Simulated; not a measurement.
## Formation energy and levels of the antisite Se_Cd in CdSe (F-43m)

Aim: at which Fermi levels does Se_Cd in CdSe (F-43m) change its charge? The model is a cell of 54 host atoms with 1 Cd taken out and 1 Se put in.

Calculated with an electronic-structure code; place-levels on r2SCAN runs: charge-transition levels and formation energies with image-charge correction and potential alignment at the atomic sites; PAW set soft_1.

## (1) The starting structure

The cell holds 54 atoms: 26 Cd and 28 Se. Cell: a = 13.013 Å, b = 13.013 Å, c = 13.013 Å, α = 60.0°, β = 60.0°, γ = 60.0°. It derives from CdSe (space group F-43m). Nearest the centre at fractional (0.333, 0.667, 0.667): Se35 at 0.00 Å, Se30 at 2.66 Å, Se36 at 2.66 Å, Se18 at 2.66 Å, Se34 at 2.66 Å, Cd25 at 4.34 Å, Cd53 at 4.34 Å, Cd21 at 4.34 Å.

Structure file:

```xyz
54
Lattice="0.0000 9.2014 9.2014 9.2014 0.0000 9.2014 9.2014 9.2014 0.0000" Properties=species:S:1:pos:R:3 pbc="T T T"
Cd    0.0000    0.0000    0.0000
Se    1.5336    1.5336    1.5336
Cd    3.0671    3.0671    0.0000
Se    4.6007    4.6007    1.5336
Cd    6.1343    6.1343    0.0000
Se    7.6678    7.6678    1.5336
Cd    3.0671    0.0000    3.0671
Se    4.6007    1.5336    4.6007
Cd    6.1343    3.0671    3.0671
Se    7.6678    4.6007    4.6007
Cd    9.2014    6.1343    3.0671
Se   10.7350    7.6678    4.6007
Cd    6.1343    0.0000    6.1343
Se    7.6678    1.5336    7.6678
Cd    9.2014    3.0671    6.1343
Se   10.7350    4.6007    7.6678
Cd   12.2685    6.1343    6.1343
Se   13.8021    7.6678    7.6678
Cd    0.0000    3.0671    3.0671
Se    1.5336    4.6007    4.6007
Cd    3.0671    6.1343    3.0671
Se    4.6007    7.6678    4.6007
Cd    6.1343    9.2014    3.0671
Se    7.6678   10.7350    4.6007
Cd    3.0671    3.0671    6.1343
Se    4.6007    4.6007    7.6678
Cd    6.1343    6.1343    6.1343
Se    7.6678    7.6678    7.6678
Cd    9.2014    9.2014    6.1343
Se   10.7350   10.7350    7.6678
Cd    6.1343    3.0671    9.2014
Se    7.6678    4.6007   10.7350
Cd    9.2014    6.1343    9.2014
Se   10.7350    7.6678   10.7350
Se   12.2685    9.2014    9.2014
Se   13.8021   10.7350   10.7350
Cd    0.0000    6.1343    6.1343
Se    1.5336    7.6678    7.6678
Cd    3.0671    9.2014    6.1343
Se    4.6007   10.7350    7.6678
Cd    6.1343   12.2685    6.1343
Se    7.6678   13.8021    7.6678
Cd    3.0671    6.1343    9.2014
Se    4.6007    7.6678   10.7350
Cd    6.1343    9.2014    9.2014
Se    7.6678   10.7350   10.7350
Cd    9.2014   12.2685    9.2014
Se   10.7350   13.8021   10.7350
Cd    6.1343    6.1343   12.2685
Se    7.6678    7.6678   13.8021
Cd    9.2014    9.2014   12.2685
Se   10.7350   10.7350   13.8021
Cd   12.2685   12.2685   12.2685
Se   13.8021   13.8021   13.8021
```

Screening for the image-charge correction: ε∞ = 8.43, ε0 = 12.20, computed on the host (DFPT, PBEsol, on the r2SCAN cell), and a cell off the functional's own equilibrium shifts the ionic part.

The cell's shortest repeat is 13.0 Å.

## (2) Charge states

A transition level is the Fermi level at which two charge states cost the same, so each charge needs its own total energy, at its own relaxed structure.

Each atom starts 0.05 Å or so off its site in a random direction: a symmetric start keeps its symmetry, and would miss off-centre moves and Jahn–Teller distortions. Forces are taken at one point at (¼, ¼, ¼). The cell holds 2 electrons more than the neutral one, with a uniform background that keeps it neutral on the whole.

The sampling was tested on the host first: at the k-points planned (1x1x1 shifted 0.25 0.25 0.25) its energy lies 0.041 eV an atom from the dense-mesh value, so the final energies take a denser sampling.

One of the inputs; charge, spin and start change from state to state.

File qm2.relax_smeared/input.yaml:

```yaml
crystal:
  lattice:
    - [0.0, 3.06713685, 3.06713685]
    - [3.06713685, 0.0, 3.06713685]
    - [3.06713685, 3.06713685, 0.0]
  atoms:
    - { symbol: Cd, position: [0.0, 0.0, 0.0] }
    - { symbol: Se, position: [0.25, 0.25, 0.25] }
  supercell: [3, 3, 3]
  defects: [{ substitution: { at: 34, symbol: Se } }]
total_charge: -2
basis:
  ecutwfc: 500
  xc_grid: 2
hamiltonian:
  xc: r2scan
  pseudopotentials: { kind: paw, paw: { folder: soft_1 } }
kpoints:
  mp_grid: { grid: [1, 1, 1], shift: [0.25, 0.25, 0.25] }
scf:
  occupations: { method: fermi_dirac, width: 0.01 }
  max_iter: 60
output:
  forces: true
  charged_corrections: { epsilon: 8.43, static_epsilon: 12.2 }
relax:
  f_tol: 0.02
  max_steps: 80
  random_displacement: { amplitude: 0.05, seed: 2543 }
checkpoint:
  write: "../qm2.relax_smeared.run"
  compress: false
  write_wavefunctions: true
  write_every: 100000
```

On the command line:

```
dft run input.yaml --threads 32 --pin off --max-ram 56524MiB --backend cuda --events-out ev --progress --plain --runs-dir out --max-vram 78GiB
```

The relaxed structure is kept and the sampling changed to a 2×2×2 shifted mesh.

The run of this state that the levels use, under r2SCAN:

File qm2.point/input.yaml:

```yaml
crystal:
  checkpoint: "../qm2.relax_smeared.run"
  host: checkpoint
total_charge: -2
basis:
  ecutwfc: 500
  xc_grid: 2
hamiltonian:
  xc: r2scan
  pseudopotentials: { kind: paw, paw: { folder: soft_1 } }
kpoints:
  mp_grid: { grid: [2, 2, 2], shift: [0.5, 0.5, 0.5] }
scf:
  occupations: { method: fermi_dirac, width: 0.01 }
  max_iter: 60
output:
  forces: true
  eigenvalues: true
  charged_corrections:
    epsilon: 8.43
    static_epsilon: 12.2
    defect_position: [0.333333, 0.666667, 0.666667]
  eigenstates: { localisation: true }
  populations: true
  band_densities: [{ bands: [v1, v1] }, { bands: [c1, c1] }]
  write_density: true
  write_potential: true
  volumetric_format: npy
  elf: true
checkpoint:
  read: "../qm2.relax_smeared.run"
  write: "../qm2.point.run"
  compress: false
  write_wavefunctions: false
  write_every: 100000
```

Relaxations under r2SCAN at one point at (¼, ¼, ¼); times on 1 × NVIDIA GB200 with 32 threads of Arm Neoverse V2, shared host:

```
charge  moment (μB)  occupations        outcome  steps  largest displacement against the far atoms (Å)   time
    −2            0        fixed  not converged      -                                               -    5 s
    −2            0  fermi-dirac      converged     17                                            1.85   25 s
    −1            1        fixed      converged     17                                            1.27   40 s
     0            0        fixed      converged     11                                            0.94   18 s
    +1            1        fixed      converged      8                                            0.51   20 s
    +2            0        fixed      converged      7                                            0.31  9.4 s
    −2            2        fixed      converged     26                                            1.27   52 s
```

Single points under r2SCAN at a 2×2×2 shifted mesh; times on 1 × NVIDIA GB200 with 32 threads of Arm Neoverse V2, shared host:

```
charge  moment (μB)  occupations    outcome   time
    −2            0  fermi-dirac  converged  7.2 s
    −1            1  fermi-dirac  converged   16 s
     0            0  fermi-dirac  converged  7.5 s
    +1            1  fermi-dirac  converged   17 s
    +2            0  fermi-dirac  converged  7.3 s
    −2            2  fermi-dirac  converged   17 s
```

Distances (Å) from Se35 to the nearest atoms after relaxation with r2SCAN:

```
charge  moment (μB)       1.       2.       3.       4.       5.       6.
    −2            0  Se 2.55  Cd 2.72  Cd 2.74  Se 2.89  Se 3.64  Se 3.71
    −2            2  Se 2.59  Se 2.60  Se 3.09  Se 3.46  Cd 3.50  Cd 3.53
    −1            1  Se 2.58  Se 2.59  Se 3.09  Se 3.44  Cd 3.49  Cd 3.52
     0            0  Se 2.49  Se 2.63  Se 2.63  Se 3.43  Cd 3.68  Cd 3.68
    +1            1  Se 2.44  Se 2.62  Se 2.66  Se 3.11  Cd 4.01  Cd 4.01
    +2            0  Se 2.39  Se 2.65  Se 2.66  Se 2.67  Cd 4.33  Cd 4.33
```

## (3) place-levels, r2SCAN

A charged cell interacts with its images and the background, and its potential has another zero than the host's. place-levels removes the first by a point-charge model, screened by the static dielectric constant since the ions have relaxed around the charge, and the second by comparing potentials at atoms far from the defect.

The host is a run of the defect-free crystal in the same cutoffs, grids and k-points, so that basis and sampling errors cancel in part in the differences. The host is run in a cell of 2 atoms on a matching mesh. Its band edges are searched through the zone by a band path, so the gap is smaller than, or equal to, that on the mesh. Chemical potentials are energies per atom of Cd (hcp) and Se (trigonal (grey) selenium), run with the same functional and cutoff.

File levels.point.yaml:

```yaml
host:
  run: host.point.run
states: [qm2.point.run, qm1_M1.point.run, q0.point.run, qp1_M1.point.run, qp2.point.run, qm2_M2.point.run]
geometry_from:
  qm2.point.run: qm2.relax_smeared.run
  qm1_M1.point.run: qm1_M1.relax.run
  q0.point.run: q0.relax.run
  qp1_M1.point.run: qp1_M1.relax.run
  qp2.point.run: qp2.relax.run
  qm2_M2.point.run: qm2_M2.relax.run
  host.point.run: host.relax.run
chemical_potentials:
  Cd:
    energy: -8268.253598
    dataset: "<sha256 of the dataset>"
  Se:
    energy: -5478.140172
    dataset: "<sha256 of the dataset>"
epsilon: 8.43
static_epsilon: 12.2
vertical:
  - { from: qm2.point.run, to: qm2.point_neutral.run }
  - { from: qm1_M1.point.run, to: qm1_M1.point_neutral.run }
  - { from: qp1_M1.point.run, to: qp1_M1.point_neutral.run }
  - { from: qp2.point.run, to: qp2.point_neutral.run }
  - { from: qm2_M2.point.run, to: qm2_M2.point_neutral.run }
```

On the command line:

```
dft place-levels levels.point.yaml -- --threads 32 --pin off --max-ram 56524MiB --backend cuda --max-vram 78GiB
```

The program printed:

```text
[... repeated set-up lines and file paths are left out, and long positions are rounded to six places ...]
(+2/+1) 0.000 eV beneath the valence edge, in the valence band
(+1/0) 0.288 eV above the valence edge, 0.742 eV under the conduction edge
(0/-1) 1.348 eV above the valence edge, in the conduction band; not on the lower envelope
(-1/-2) 1.303 eV above the valence edge, in the conduction band; not on the lower envelope
(0/-2) 1.326 eV above the valence edge, in the conduction band: charges between them are lowest nowhere
formation energy of charge +2: +2.817 eV with the Fermi level at the valence edge
formation energy of charge +1: +2.817 eV with the Fermi level at the valence edge
formation energy of charge 0: +3.104 eV with the Fermi level at the valence edge
formation energy of charge -1: +4.453 eV with the Fermi level at the valence edge
formation energy of charge -2: +5.755 eV with the Fermi level at the valence edge
vertical -2 to 0: no energy, since no alignment is typed
  the change from vertical[0].from (qm2.point.run) to vertical[0].to (qm2.point_neutral.run): by its potential at epsilon 8.43 it stands at 0.415 0.725 0.463, with an rms radius of about 3.5 Å (1.4 2.0 2.5 Å across the planes of the cell's vectors); [...]
vertical -1 to 0: no energy, since no alignment is typed
  the change from vertical[1].from (qm1_M1.point.run) to vertical[1].to (qm1_M1.point_neutral.run): by its potential at epsilon 8.43 it stands at 0.363 0.686 0.685, with an rms radius of about 2.3 Å (1.1 1.4 1.5 Å across the planes of the cell's vectors); [...]
vertical +1 to 0: no energy, since no alignment is typed
  the change from vertical[2].from (qp1_M1.point.run) to vertical[2].to (qp1_M1.point_neutral.run): by its potential at epsilon 8.43 it stands at 0.382 0.714 0.663, with an rms radius of about 1.8 Å (0.0 0.0 1.8 Å across the planes of the cell's vectors); [...]
vertical +2 to 0: no energy, since no alignment is typed
  the change from vertical[3].from (qp2.point.run) to vertical[3].to (qp2.point_neutral.run): by its potential at epsilon 8.43 it stands at 0.379 0.712 0.711, with an rms radius of about 2.7 Å (1.6 1.6 1.6 Å across the planes of the cell's vectors); [...]
vertical -2 to 0: no energy, since no alignment is typed
  the change from vertical[4].from (qm2_M2.point.run) to vertical[4].to (qm2_M2.point_neutral.run): by its spins about the atoms it stands at 0.348 0.626 0.627, with an rms radius of about 4.2 Å (2.4 2.4 2.4 Å across the planes of the cell's vectors); [...]
  edges by r2scan, gap 1.029 eV; the host is sampled to repeats of 26.03 Å
  the defect's cells are sampled to repeats of 26.03 Å, like sampling
  charge +2: -368413.9568 eV with its correction of +0.427 eV, at epsilon 12.2, aligned at sites: -0.0803 eV, mean over 19 atomic sites at or beyond 6.51 Å from the host's site at [0.3335, 0.6668, 0.6668] by the defect at [0.3333, 0.6667, 0.6667], with [...]
[...]
of states[5] (qm2_M2.point.run): it parts from the run at its places by a charge that spreads by about 2.4 Å along one vector (1.8 Å or more is wide), by the spins about the atoms, where the cell does not tell a trapped carrier from a band state. [...]
  of vertical[0].from (qm2.point.run): it parts from the run at its places by a charge that spreads by about 2.5 Å along one vector (1.8 Å or more is wide), by its potential at epsilon 8.43, taken for that of held ions (one typed too small widens it), where [...]
  vertical[0].to (qm2.point_neutral.run): levels filled in part (TS 0.007 eV): its energy is of no whole electron's
  of vertical[1].from (qm1_M1.point.run): its sublattices stand up to 0.0098 Å off the host's, which by the two runs' forces adds about -0.02 eV to its energy against the host's, and moves the band edges: relax the crystal first, and build the cells on it; [...]
  vertical[1].to (qm1_M1.point_neutral.run): levels filled in part (TS 0.004 eV): its energy is of no whole electron's
  of vertical[2].from (qp1_M1.point.run): its sublattices stand up to 0.0106 Å off the host's, which by the two runs' forces adds about +0.02 eV to its energy against the host's, and moves the band edges: relax the crystal first, and build the cells on it; [...]
  of vertical[3].from (qp2.point.run): it parts from the run that its charge is read beside by 2 carriers, of which the mean alone is read, by its potential at epsilon 8.43, taken for that of held ions (one typed too small widens it): that is narrow, but one
```

The job ended after 0.6 s (32 threads of Arm Neoverse V2, shared host).

Under r2SCAN the gap is 1.03 eV, (+2/+1) 0.00, (+1/0) 0.29, (0/−1) 1.35 (outside the gap), (−1/−2) 1.30 (outside the gap) eV.

Levels between the charges placed, in eV above the valence top:

|  | gap (eV) | (+2/+1) | (+1/0) | (0/−1) | (−1/−2) |
| --- | --- | --- | --- | --- | --- |
| r2SCAN | 1.03 | 0.00 | 0.29 | 1.35 | 1.30 |

Corrections by state:

```csv
charge,moment (μB),image terms and alignment (eV),band filling (eV),ε used,"over the lowest of its charge, as the program ranks them, band filling apart (eV)"
+2,0.0,0.427,-,12.20,0.000
+1,1.0,0.071,-,12.20,0.000
0,0.0,0.000,-,-,0.000
−1,1.0,0.219,-,12.20,0.000
−2,0.0,0.673,-,12.20,0.000
−2,2.0,0.602,-,12.20,1.155
```

The charged structures listed were also run neutral, and place-levels reads from each pair, by the potential or the spins, how wide the charge is by which they differ; that can be the carrier of either run.

| charge | rms radius (Å) | spread where it is widest against the cell (Å) | wide from (Å) | reading |
| --- | --- | --- | --- | --- |
| +2 | 2.7 | 1.59 | 1.84 | narrow |
| +1 | 1.8 | 1.79 | 1.84 | narrow |
| −1 | 2.3 | 1.46 | 1.84 | narrow |
| −2 | 3.5 | 2.54 | 1.84 | wide |

The neutral runs of these pairs need not share the spin of the lowest neutral state, and very wide values only mean spread over the cell.

From the program's caveats on the states, each cut to its opening words:

- charge +2: it parts from the run that its charge is read beside by 2 carriers, of which the mean alone is read, by its potential at epsilon 8.43, taken for that of held [...]
- charge +2: its alignment with the host at atomic sites is doubtful: the mean over the far sites moves by -0.1036 eV from their farther parts to their nearer, more than [...]
- charge +1 (1 μB): its alignment with the host at atomic sites is doubtful: the mean over the far sites moves by -0.0518 eV from their farther parts to their nearer, more than [...]
- charge +1 (1 μB): its sublattices stand up to 0.0106 Å off the host's, which by the two runs' forces adds about +0.02 eV to its energy against the host's, and moves the band [...]
- charge +1 (1 μB), −1 (1 μB), −2 (2 μB): flagged: stability check not made
- charge 0: its sublattices stand up to 0.0059 Å off the host's, which by the two runs' forces adds about +0.01 eV to its energy against the host's, and moves the band [...]
- charge −1 (1 μB): its sublattices stand up to 0.0098 Å off the host's, which by the two runs' forces adds about -0.02 eV to its energy against the host's, and moves the band [...]
- charge −2: it parts from the run at its places by a charge that spreads by about 2.5 Å along one vector (1.8 Å or more is wide), by its potential at epsilon 8.43, taken [...]
- charge −2: its alignment with the host at atomic sites is doubtful: a part of the defect, Se at [0.4313, 0.8330, 0.3027], stands 3.90 Å off the defect's place or the [...]
- charge −2: its alignment with the host at atomic sites is doubtful: the mean over the far sites moves by +0.0936 eV from their farther parts to their nearer, more than [...]
- charge −2 (2 μB): it parts from the run at its places by a charge that spreads by about 2.4 Å along one vector (1.8 Å or more is wide), by the spins about the atoms, where the [...]
- charge −2 (2 μB): its sublattices stand up to 0.0104 Å off the host's, which by the two runs' forces adds about -0.02 eV to its energy against the host's, and moves the band [...]
- charge −2 (2 μB): its moments are held at its close (magnetization.spin_locking), by a field of 0.486 eV a Bohr magneton, and its energy and levels are of the state that this [...]

The host's formation energy from the elements is -0.759 eV per atom; it sets how far the chemical potentials can move.

[end of part 1 of 2]

[Logs are printed without paths, hosts, clocks, repeated set-up lines and the standing remarks that a program may print on its own settings, such as how far it seeks lower states.]

[Hosts, paths, dates, database ids (printed as entryN), source tags and the programs' standing remarks are cut or masked in the printed files.]

[Where a table of states has a column of steps, it counts the stored structures, which are thinned; the runs took as many ionic steps or more.]

[A defect's name tells the site on which it was built; relaxed atoms can leave that site.]

[For some hosts the program warned that the k-mesh of the response run may be too coarse for force constants and the static dielectric constant; such warnings are not shown here.]
